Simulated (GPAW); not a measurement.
# Collinear magnetic orders of FeAs (Westerveldite) with GPAW

A self-consistent run ends on one state, which hangs on the start. Several orders of FeAs (Westerveldite) are started in GPAW and their energies compared.

Method: PBE; plane waves with GPAW's PAW setups, scalar-relativistic, in GPAW 26.7.0.

**Measured values to reproduce.**

For FeAs, orthorhombic MnP-type (high-quality samples, literature value), “The interplay between magnetism, structure, and strong electron-phonon coupling in binary FeAs under pressure” (2010, arxiv:1012.1391) quotes earlier work: moment (Fe moment in the incommensurate spin-density-wave state) 0.5 μB [Literature value for a non-collinear incommensurate spin-density wave; moment is …].

The database entry behind the starting cell differs from later determinations by our own check (old inner coordinates), so it need not match the best structure at ambient conditions.

### 1. Set-up

Symmetry: Pnma, No. 62, orthorhombic system. The conventional cell has a = 5.439 Å, b = 3.373 Å, c = 6.028 Å, α = 90.00°, β = 90.00°, γ = 90.00°. Fe has 6 As at 2.34 to 2.57 Å nearest. Nearest to As lie 6 Fe at 2.34 to 2.57 Å. Farther neighbours are not listed.

### 2. Start 1: ferro ++++

Parallel moments need no larger cell; this start tests for a ferromagnetic state only.

The input, order1.py:

```python
import json
import numpy as np
from ase import Atoms
from ase.parallel import paropen, parprint
from gpaw import GPAW

atoms = Atoms(['Fe', 'Fe', 'Fe', 'Fe', 'As', 'As', 'As', 'As'],
    cell=[[5.439, 0.0, 0.0],
         [0.0, 3.373, 0.0],
         [0.0, 0.0, 6.028]],
    scaled_positions=[[0.99, 0.75, 0.19],
         [0.01, 0.25, 0.81],
         [0.51, 0.25, 0.69],
         [0.49, 0.75, 0.31],
         [0.8, 0.75, 0.58],
         [0.2, 0.25, 0.42],
         [0.7, 0.25, 0.08],
         [0.3, 0.75, 0.92]],
    pbc=True,
    magmoms=[2.8, 2.8, 2.8, 2.8, 0.0, 0.0, 0.0, 0.0])
atoms.calc = GPAW(mode={'name': 'pw', 'ecut': 550},
    xc='PBE',
    kpts={'size': (6, 10, 6), 'gamma': True},
    occupations={'name': 'fermi-dirac', 'width': 0.05},
    convergence={'density': 1e-05, 'energy': 1e-05},
    maxiter=200,
    symmetry={'tolerance': 1e-4},
    txt='order1.txt')
e = atoms.get_potential_energy(force_consistent=True)
res = {'free_energy': e, 'energy_sigma0': atoms.get_potential_energy(), 'fermi_energy': atoms.calc.get_fermi_level()}
res['moments'] = atoms.get_magnetic_moments().tolist()
res['total'] = atoms.get_magnetic_moment()
parprint('site moments (muB):', np.round(res['moments'], 3))
parprint(f"total moment: {res['total']:.3f} muB")
parprint(f'free energy: {e:.6f} eV')
atoms.calc.write('order1.gpw')
with paropen('results.json', 'w') as f:
    json.dump(res, f)
```

Launch:

```sh
OMP_NUM_THREADS=1 mpirun -n 4 gpaw python order1.py > order1.log
```

Numbers of over 12 decimals in the logs are rounded to 6 here.

The program printed:

```text
site moments (muB): [ 0.78   0.78   0.78   0.78  -0.034 -0.034 -0.034 -0.034]
total moment: 2.912 muB
free energy: -56.145031 eV

--- order1.txt ---
Input parameters:
  mode=PW(ecut=550),
  convergence={'density': 1e-05, 'energy': 1e-05},
  kpts=MonkhorstPack(size=(6, 10, 6), gamma=True),
  maxiter=200,
  occupations=Occupations(name='fermi-dirac', width=0.05),
  symmetry=Symmetry(tolerance=0.0001),
  xc=XC(name='PBE')

Diagonalizing LCAO Hamiltonian
Converting LCAO to pw mode
   .------------.
  /|  As        |
 * |            |
 |Fe         As |
 | |    Fe      |
 | |     Fe     |
 | |As         Fe
 | .------------.
 |/        As  /
 *------------*

Atoms  # Å, Bohr magnetons
|   | symbol |        x |        y |        z |    initial magnetic moments |
|---|--------|----------|----------|----------|-----------------------------|
| 0 |     Fe | 5.384610 | 2.529750 | 1.145320 | ( 0.0000,  0.0000,  2.8000) |
| 1 |     Fe | 0.054390 | 0.843250 | 4.882680 | ( 0.0000,  0.0000,  2.8000) |
| 2 |     Fe | 2.773890 | 0.843250 | 4.159320 | ( 0.0000,  0.0000,  2.8000) |
| 3 |     Fe | 2.665110 | 2.529750 | 1.868680 | ( 0.0000,  0.0000,  2.8000) |
| 4 |     As | 4.351200 | 2.529750 | 3.496240 | ( 0.0000,  0.0000,  0.0000) |
| 5 |     As | 1.087800 | 0.843250 | 2.531760 | ( 0.0000,  0.0000,  0.0000) |
| 6 |     As | 3.807300 | 0.843250 | 0.482240 | ( 0.0000,  0.0000,  0.0000) |
| 7 |     As | 1.631700 | 2.529750 | 5.545760 | ( 0.0000,  0.0000,  0.0000) |

Unit cell  # Å
| periodic |        x |        y |        z |  lengths |    angles |
|----------|----------|----------|----------|----------|-----------|
|      yes | 5.439000 | 0.000000 | 0.000000 | 5.439000 | 90.000000 |
|      yes | 0.000000 | 3.373000 | 0.000000 | 3.373000 | 90.000000 |
|      yes | 0.000000 | 0.000000 | 6.028000 | 6.028000 | 90.000000 |

Number of symmetries: 2

BZ-sampling:
  Number of BZ points: 360
  Number of IBZ points: 184

  Monkhorst-Pack size: [6, 10, 6]
  Monkhorst-Pack shift: [0.083333, 0.05, 0.083333]

K-points  # in reciprocal-cell coordinates
|     |                                coordinates |     weight |
|-----|--------------------------------------------|------------|
|   0 | (  0.00000000,   0.00000000,   0.00000000) | 0.00277778 |
|   1 | (  0.00000000,   0.00000000,   0.16666667) | 0.00555556 |
|   2 | (  0.00000000,   0.00000000,   0.33333333) | 0.00555556 |
|   3 | (  0.00000000,   0.00000000,   0.50000000) | 0.00277778 |
|   4 | (  0.00000000,   0.10000000,  -0.33333333) | 0.00555556 |
|   5 | (  0.00000000,   0.10000000,  -0.16666667) | 0.00555556 |
|   6 | (  0.00000000,   0.10000000,   0.00000000) | 0.00555556 |
|   7 | (  0.00000000,   0.10000000,   0.16666667) | 0.00555556 |
|   8 | (  0.00000000,   0.10000000,   0.33333333) | 0.00555556 |
|   9 | (  0.00000000,   0.10000000,   0.50000000) | 0.00555556 |
| ... |                                            |            |
| 183 | (  0.50000000,   0.50000000,   0.50000000) | 0.00277778 |

Plane wave coefficients: 3259
Cutoff: 550.0 eV

Spin-components: 2 (collinear spins)
Bands:           42
Projectors:      44
Spin-degeneracy: 1
Datatype:        complex128

Parallelization:
  kpt:    4
  domain: 1
  band:   1

Density:
  Valence electrons: 52.0
  Components: 2
  Grid points: [30 20 35]
  Charge: 0.0  # |e|

Potential:
  Grid points: [30 20 35]

species:
  Fe:
    name:    Iron
    Z:       26.0
    valence: 8
    core:    18
    charge:  0.0  # [|e|]
    compensation charges:
      type: gauss
      rc: 0.33  # [Å]
      lmax: 2
    cutoffs:
      filter: 2.06  # [Å]
      core: 2.67  # [Å]
    projectors
    | kind |    occ | energy [eV] | rcut [Å] |
    |------|--------|-------------|----------|
    |   4s |  2.000 |      -5.291 |    1.164 |
    |   4p |  0.000 |      -1.326 |    1.058 |
    |   3d |  6.000 |      -7.505 |    1.058 |
    |    s |        |      21.920 |    1.164 |
    |    p |        |      25.885 |    1.058 |
    |    d |        |      19.706 |    1.058 |

    Using partial waves for Fe as LCAO basis

  As:
    name:    Arsenic
    Z:       33.0
    valence: 5
    core:    28
    charge:  0.0  # [|e|]
    compensation charges:
      type: gauss
      rc: 0.33  # [Å]
      lmax: 2
    cutoffs:
      filter: 1.87  # [Å]
      core: 2.96  # [Å]
    projectors
    | kind |    occ | energy [eV] | rcut [Å] |
    |------|--------|-------------|----------|
    |   4s |  2.000 |     -14.487 |    1.058 |
    |   4p |  3.000 |      -5.196 |    1.058 |
    |    s |        |      12.725 |    1.058 |
    |    p |        |      22.016 |    1.058 |
    |    d |        |       0.000 |    1.058 |

    Using partial waves for As as LCAO basis

Reference energy: -384489.712800  # eV

eigensolver:
  PPCG
  Converge bands: occupied
  niter=2

density mixing:
  MSR1-Mixer
  Pratt-step length: 0.05
  Maximum mixing coefficient: 0.75
  Old densities: 10
  SVD Regularization: 0.005
  Good broyden scale: 1.0
  Trust region scale: 1.0
  Backstep threshold: 4.0
  History deletion threshold: 6.0
  Fourier metric: weight=20.0, sigma=0.015

occupation numbers:
  Fermi-Dirac:
    width: 0.0500  # eV

poisson solver:
  ecut: 4400.0  # eV

xc functional:
  name: PBE with 2 nearest neighbor stencil

convergence criteria:
- Maximum integral of absolute [dens]ity change: 1e-05 electrons / valence electron
- Maximum [total energy] change in last 3 cyles: 1e-05 eV / valence electron
- Maximum integral of absolute [eigenst]ate change: 4e-08 eV^2 / valence electron
maximum number of iterations: 200

SCF iterations
|iter     |      energy | eigst |  dens |  magmom |
|---------|-------------|-------|-------|---------|
|iter:   1|       0s |  -56.240301 | +0.44 |       | +11.2151|
|iter:   2|      19s |  -55.702029 | -1.32 | -0.73 | +10.9809|
|iter:   3|      42s |  -55.400566 | -1.70 | -0.83 | +10.0480|
|iter:   4|      64s |  -55.579435 | -2.03 | -1.01 |  +8.5470|
|iter:   5|      86s |  -55.904647 | -2.30 | -1.28 |  +6.6735|
|iter:   6|     109s |  -56.565058 | -1.87 | -1.40 |  +6.3580|
|iter:   7|     131s |  -56.018113 | -1.85 | -1.04 |  +5.1508|
|iter:   8|     153s |  -56.204786 | -2.17 | -1.38 |  +4.0265|
|iter:   9|     176s |  -56.087268 | -2.30 | -1.26 |  +3.5426|
|iter:  10|     196s |  -56.111954 | -2.47 | -1.82 |  +3.0172|
|iter:  11|     217s |  -56.110679 | -2.80 | -1.98 |  +2.9439|
|iter:  12|     240s |  -56.113349 | -3.25 | -2.20 |  +2.9960|
|iter:  13|     264s |  -56.112863 | -4.18 | -2.49 |  +3.0287|
|iter:  14|     285s |  -56.113724 | -4.47 | -2.82 |  +2.9822|
|iter:  15|     308s |  -56.114141 | -4.63 | -3.03 |  +2.9358|
|iter:  16|     331s |  -56.114135c| -5.33 | -3.31 |  +2.9266|
|iter:  17|     354s |  -56.114090c| -5.80 | -3.37 |  +2.9099|
|iter:  18|     377s |  -56.114068c| -6.91 | -3.88 |  +2.9086|
|iter:  19|     400s |  -56.114066c| -7.30 | -4.15 |  +2.9105|
|iter:  20|     423s |  -56.114064c| -7.74c| -4.56 |  +2.9119|
|iter:  21|     435s |  -56.114062c| -7.60c| -4.60 |  +2.9116|
|iter:  22|     446s |  -56.114061c| -7.75c| -4.71 |  +2.9114|
|iter:  23|     457s |  -56.114062c| -7.75c| -4.90 |  +2.9118|
|iter:  24|     467s |  -56.114063c| -8.18c| -5.04c|  +2.9119|

Converged in 24 steps
Energy contributions relative to reference atoms: (reference = -384489.712800)

Energy contributions:
  Kinetic:          73.829102
  Coulomb:         -62.410763
  Zero:              0.245533
  External:          0.000000
  Xc:              -67.746967
  Entropy:          -0.061935
  Spinorbit:         0.000000
  ----------------------------
  Free energy:     -56.145031
  Extrapolated:    -56.114063

dipole moment: (-0.000132, -0.000082, -0.000147)  # |e|*Ang

Total magnetic moment: (0.000000, 0.000000, 2.911909)

Local magnetic moments
|        x |        y |         z |
|----------|----------|-----------|
| 0.000000 | 0.000000 |  0.780184 |  # Fe   0
| 0.000000 | 0.000000 |  0.780184 |  # Fe   1
| 0.000000 | 0.000000 |  0.780300 |  # Fe   2
| 0.000000 | 0.000000 |  0.780300 |  # Fe   3
| 0.000000 | 0.000000 | -0.034080 |  # As   4
| 0.000000 | 0.000000 | -0.034080 |  # As   5
| 0.000000 | 0.000000 | -0.034082 |  # As   6
| 0.000000 | 0.000000 | -0.034082 |  # As   7

Fermi level: 10.146
Eigenvalues  # (at kpt = [0.000, 0.000, 0.000])
| band index |      eig [eV] | occ [0-1] |      eig [eV] | occ [0-1] |
|------------|---------------|-----------|---------------|-----------|
|          0 |        -4.323 |     1.000 |        -4.358 |     1.000 |
|        ... |               |           |               |           |
|         19 |         8.600 |     1.000 |         9.292 |     1.000 |
|         20 |         8.708 |     1.000 |         9.544 |     1.000 |
|         21 |         8.856 |     1.000 |         9.562 |     1.000 |
|         22 |         9.003 |     1.000 |         9.569 |     1.000 |
|         23 |         9.167 |     1.000 |         9.709 |     1.000 |
|         24 |         9.350 |     1.000 |         9.967 |     0.973 |
|         25 |         9.462 |     1.000 |         9.970 |     0.971 |
|         26 |         9.545 |     1.000 |        10.329 |     0.025 |
|         27 |         9.934 |     0.986 |        10.769 |     0.000 |
|         28 |        10.710 |     0.000 |        11.266 |     0.000 |
|         29 |        11.140 |     0.000 |        11.864 |     0.000 |
|         30 |        12.656 |     0.000 |        12.767 |     0.000 |
|         31 |        12.809 |     0.000 |        12.915 |     0.000 |
|         32 |        12.990 |     0.000 |        13.081 |     0.000 |
|         33 |        13.408 |     0.000 |        13.614 |     0.000 |
|         34 |        13.488 |     0.000 |        13.858 |     0.000 |
|        ... |               |           |               |           |
|         41 |        18.758 |     0.000 |        20.488 |     0.000 |

No gap
No difference between direct/indirect transitions
```

The job ended after 8.4 min (4 MPI ranks of Intel Xeon 6975P-C (Granite Rapids), shared host; peak memory 1.8 GiB; 34 min of CPU time).

Spin moment in the augmentation sphere by atom:

```tsv
atom	spin moment in the augmentation sphere (μB)
Fe1	0.780
Fe2	0.780
Fe3	0.780
Fe4	0.780
As5	-0.034
As6	-0.034
As7	-0.034
As8	-0.034
```

Read from the output:

* magnetization: 2.912 μB
* final state: ferromagnetic

After 24 cycles the largest moment stands at 0.780 μB.

### 3. Start 2: antiferro ++--

Reversing part of the moments tests the sign of the couplings between them.

order2.py is the script of step 2 with these lines changed:

```diff
@@ -19,3 +19,3 @@
     pbc=True,
-    magmoms=[2.8, 2.8, 2.8, 2.8, 0.0, 0.0, 0.0, 0.0])
+    magmoms=[2.8, 2.8, -2.8, -2.8, 0.0, 0.0, 0.0, 0.0])
 atoms.calc = GPAW(mode={'name': 'pw', 'ecut': 550},
@@ -27,3 +27,3 @@
     symmetry={'tolerance': 1e-4},
-    txt='order1.txt')
+    txt='order2.txt')
 e = atoms.get_potential_energy(force_consistent=True)
@@ -35,3 +35,3 @@
 parprint(f'free energy: {e:.6f} eV')
-atoms.calc.write('order1.gpw')
+atoms.calc.write('order2.gpw')
 with paropen('results.json', 'w') as f:
```

Launch:

```sh
OMP_NUM_THREADS=1 mpirun -n 4 gpaw python order2.py > order2.log
```

The program printed:

```text
site moments (muB): [ 1.042  1.042 -1.042 -1.042  0.004  0.004 -0.004 -0.004]
total moment: -0.000 muB
free energy: -56.225459 eV

--- order2.txt ---
Input parameters:
  mode=PW(ecut=550),
  convergence={'density': 1e-05, 'energy': 1e-05},
  kpts=MonkhorstPack(size=(6, 10, 6), gamma=True),
  maxiter=200,
  occupations=Occupations(name='fermi-dirac', width=0.05),
  symmetry=Symmetry(tolerance=0.0001),
  xc=XC(name='PBE')

Diagonalizing LCAO Hamiltonian
Converting LCAO to pw mode
   .------------.
  /|  As        |
 * |            |
 |Fe         As |
 | |    Fe      |
 | |     Fe     |
 | |As         Fe
 | .------------.
 |/        As  /
 *------------*

Atoms  # Å, Bohr magnetons
|   | symbol |        x |        y |        z |    initial magnetic moments |
|---|--------|----------|----------|----------|-----------------------------|
| 0 |     Fe | 5.384610 | 2.529750 | 1.145320 | ( 0.0000,  0.0000,  2.8000) |
| 1 |     Fe | 0.054390 | 0.843250 | 4.882680 | ( 0.0000,  0.0000,  2.8000) |
| 2 |     Fe | 2.773890 | 0.843250 | 4.159320 | ( 0.0000,  0.0000, -2.8000) |
| 3 |     Fe | 2.665110 | 2.529750 | 1.868680 | ( 0.0000,  0.0000, -2.8000) |
| 4 |     As | 4.351200 | 2.529750 | 3.496240 | ( 0.0000,  0.0000,  0.0000) |
| 5 |     As | 1.087800 | 0.843250 | 2.531760 | ( 0.0000,  0.0000,  0.0000) |
| 6 |     As | 3.807300 | 0.843250 | 0.482240 | ( 0.0000,  0.0000,  0.0000) |
| 7 |     As | 1.631700 | 2.529750 | 5.545760 | ( 0.0000,  0.0000,  0.0000) |

Unit cell  # Å
| periodic |        x |        y |        z |  lengths |    angles |
|----------|----------|----------|----------|----------|-----------|
|      yes | 5.439000 | 0.000000 | 0.000000 | 5.439000 | 90.000000 |
|      yes | 0.000000 | 3.373000 | 0.000000 | 3.373000 | 90.000000 |
|      yes | 0.000000 | 0.000000 | 6.028000 | 6.028000 | 90.000000 |

Number of symmetries: 2

BZ-sampling:
  Number of BZ points: 360
  Number of IBZ points: 184

  Monkhorst-Pack size: [6, 10, 6]
  Monkhorst-Pack shift: [0.083333, 0.05, 0.083333]

Plane wave coefficients: 3259
Cutoff: 550.0 eV

Spin-components: 2 (collinear spins)
Bands:           36
Projectors:      44
Spin-degeneracy: 1
Datatype:        complex128

Parallelization:
  kpt:    4
  domain: 1
  band:   1

Density:
  Valence electrons: 52.0
  Components: 2
  Grid points: [30 20 35]
  Charge: 0.0  # |e|

Potential:
  Grid points: [30 20 35]

[... setups left out ...]
Reference energy: -384489.712800  # eV

eigensolver:
  PPCG
  Converge bands: occupied
  niter=2

density mixing:
  MSR1-Mixer
  Pratt-step length: 0.05
  Maximum mixing coefficient: 0.75
  Old densities: 10
  SVD Regularization: 0.005
  Good broyden scale: 1.0
  Trust region scale: 1.0
  Backstep threshold: 4.0
  History deletion threshold: 6.0
  Fourier metric: weight=20.0, sigma=0.015

occupation numbers:
  Fermi-Dirac:
    width: 0.0500  # eV

poisson solver:
  ecut: 4400.0  # eV

xc functional:
  name: PBE with 2 nearest neighbor stencil

convergence criteria:
- Maximum integral of absolute [dens]ity change: 1e-05 electrons / valence electron
- Maximum [total energy] change in last 3 cyles: 1e-05 eV / valence electron
- Maximum integral of absolute [eigenst]ate change: 4e-08 eV^2 / valence electron
maximum number of iterations: 200

SCF iterations
|iter     |      energy | eigst |  dens |  magmom |
|---------|-------------|-------|-------|---------|
|iter:   1|       0s |  -56.492944 | +0.46 |       |  -0.0000|
|iter:   2|      20s |  -55.873761 | -1.13 | -0.75 |  -0.0000|
|iter:   3|      40s |  -55.576054 | -1.36 | -0.84 |  +0.0000|
|iter:   4|      61s |  -55.821009 | -1.90 | -1.04 |  -0.0003|
|iter:   5|      81s |  -56.078117 | -2.06 | -1.34 |  +0.0056|
|iter:   6|     100s |  -57.125587 | -1.45 | -1.52 |  -0.0319|
|iter:   7|     120s |  -92.747495 | +0.22 | -0.97 |  +0.2857|
|iter:   8|     139s |  -56.043446 | +0.19 | -0.33 |  +0.0010|
|iter:   9|     159s |  -56.158795 | -1.69 | -1.65 |  +0.0087|
|iter:  10|     178s |  -56.148599 | -2.50 | -1.58 |  -0.1784|
|iter:  11|     198s |  -56.326931 | -2.03 | -1.58 |  -0.0771|
|iter:  12|     217s |  -56.205191 | -1.99 | -1.33 |  -0.1819|
|iter:  13|     237s |  -56.202329 | -2.32 | -1.61 |  -0.1263|
|iter:  14|     258s |  -56.205756 | -2.79 | -1.89 |  -0.1447|
|iter:  15|     278s |  -56.207708 | -3.82 | -2.15 |  -0.1123|
|iter:  16|     298s |  -56.232408 | -2.90 | -2.20 |  -0.0764|
|iter:  17|     318s |  -56.209040 | -3.12 | -1.83 |  -0.0433|
|iter:  18|     339s |  -56.208957 | -4.23 | -2.65 |  -0.0050|
|iter:  19|     359s |  -56.208954c| -5.05 | -3.04 |  -0.0025|
|iter:  20|     379s |  -56.208996c| -5.42 | -3.27 |  +0.0002|
|iter:  21|     399s |  -56.209039c| -6.27 | -3.70 |  -0.0002|
|iter:  22|     420s |  -56.209062c| -7.05 | -4.15 |  -0.0001|
|iter:  23|     440s |  -56.209072c| -7.62c| -4.51 |  -0.0002|
|iter:  24|     449s |  -56.209073c| -8.10c| -4.83 |  -0.0001|
|iter:  25|     458s |  -56.209074c| -8.07c| -5.09c|  -0.0000|

Converged in 25 steps
Energy contributions relative to reference atoms: (reference = -384489.712800)

Energy contributions:
  Kinetic:          77.516794
  Coulomb:         -65.465798
  Zero:              0.239600
  External:          0.000000
  Xc:              -68.483285
  Entropy:          -0.032770
  Spinorbit:         0.000000
  ----------------------------
  Free energy:     -56.225459
  Extrapolated:    -56.209074

dipole moment: (-0.000132, -0.000082, -0.000147)  # |e|*Ang

Total magnetic moment: (0.000000, 0.000000, -0.000031)

Local magnetic moments
|        x |        y |         z |
|----------|----------|-----------|
| 0.000000 | 0.000000 |  1.041551 |  # Fe   0
| 0.000000 | 0.000000 |  1.041551 |  # Fe   1
| 0.000000 | 0.000000 | -1.041578 |  # Fe   2
| 0.000000 | 0.000000 | -1.041578 |  # Fe   3
| 0.000000 | 0.000000 |  0.003921 |  # As   4
| 0.000000 | 0.000000 |  0.003921 |  # As   5
| 0.000000 | 0.000000 | -0.003918 |  # As   6
| 0.000000 | 0.000000 | -0.003918 |  # As   7

Fermi level: 10.192
Eigenvalues  # (at kpt = [0.000, 0.000, 0.000])
| band index |      eig [eV] | occ [0-1] |      eig [eV] | occ [0-1] |
|------------|---------------|-----------|---------------|-----------|
|          0 |        -4.331 |     1.000 |        -4.331 |     1.000 |
|        ... |               |           |               |           |
|         19 |         8.892 |     1.000 |         8.892 |     1.000 |
|         20 |         9.044 |     1.000 |         9.044 |     1.000 |
|         21 |         9.126 |     1.000 |         9.126 |     1.000 |
|         22 |         9.386 |     1.000 |         9.386 |     1.000 |
|         23 |         9.425 |     1.000 |         9.425 |     1.000 |
|         24 |         9.777 |     1.000 |         9.777 |     1.000 |
|         25 |         9.922 |     0.995 |         9.922 |     0.996 |
|         26 |        10.150 |     0.702 |        10.150 |     0.702 |
|         27 |        10.445 |     0.006 |        10.445 |     0.006 |
|         28 |        10.993 |     0.000 |        10.993 |     0.000 |
|         29 |        11.587 |     0.000 |        11.587 |     0.000 |
|         30 |        12.716 |     0.000 |        12.716 |     0.000 |
|         31 |        12.868 |     0.000 |        12.868 |     0.000 |
|         32 |        13.067 |     0.000 |        13.067 |     0.000 |
|         33 |        13.517 |     0.000 |        13.517 |     0.000 |
|         34 |        13.699 |     0.000 |        13.699 |     0.000 |
|         35 |        15.003 |     0.000 |        15.003 |     0.000 |

No gap
No difference between direct/indirect transitions
```

Elapsed: 8.3 min, on 4 MPI ranks; peak memory 1.7 GiB; 33 min of CPU time.

Spin moment in the augmentation sphere by atom:

```tsv
atom	spin moment in the augmentation sphere (μB)
Fe1	1.04
Fe2	1.04
Fe3	-1.04
Fe4	-1.04
As5	0.00
As6	0.00
As7	0.00
As8	0.00
```

Read from the output:

| Item | Value |
| --- | --- |
| magnetization | 0 μB |
| final state | antiferromagnetic |

It lies 20.1 meV a seeded atom under the first start, and its largest moment is 1.04 μB against 0.780 μB.

[end of part 1 of 2]

[Logs and program files are shortened in this print: banners, set-up blocks, solver, clock and traceback lines can be left out without a mark of their own.]

[Logs are printed without paths, hosts, clocks, repeated set-up lines and the standing remarks that a program may print on its own settings, such as how far it seeks lower states.]

[Hosts, paths, dates, database ids (printed as entryN), source tags and the programs' standing remarks are cut or masked in the printed files.]

[Where a cell is said to come from a database of computed structures, the database is the Materials Project.]
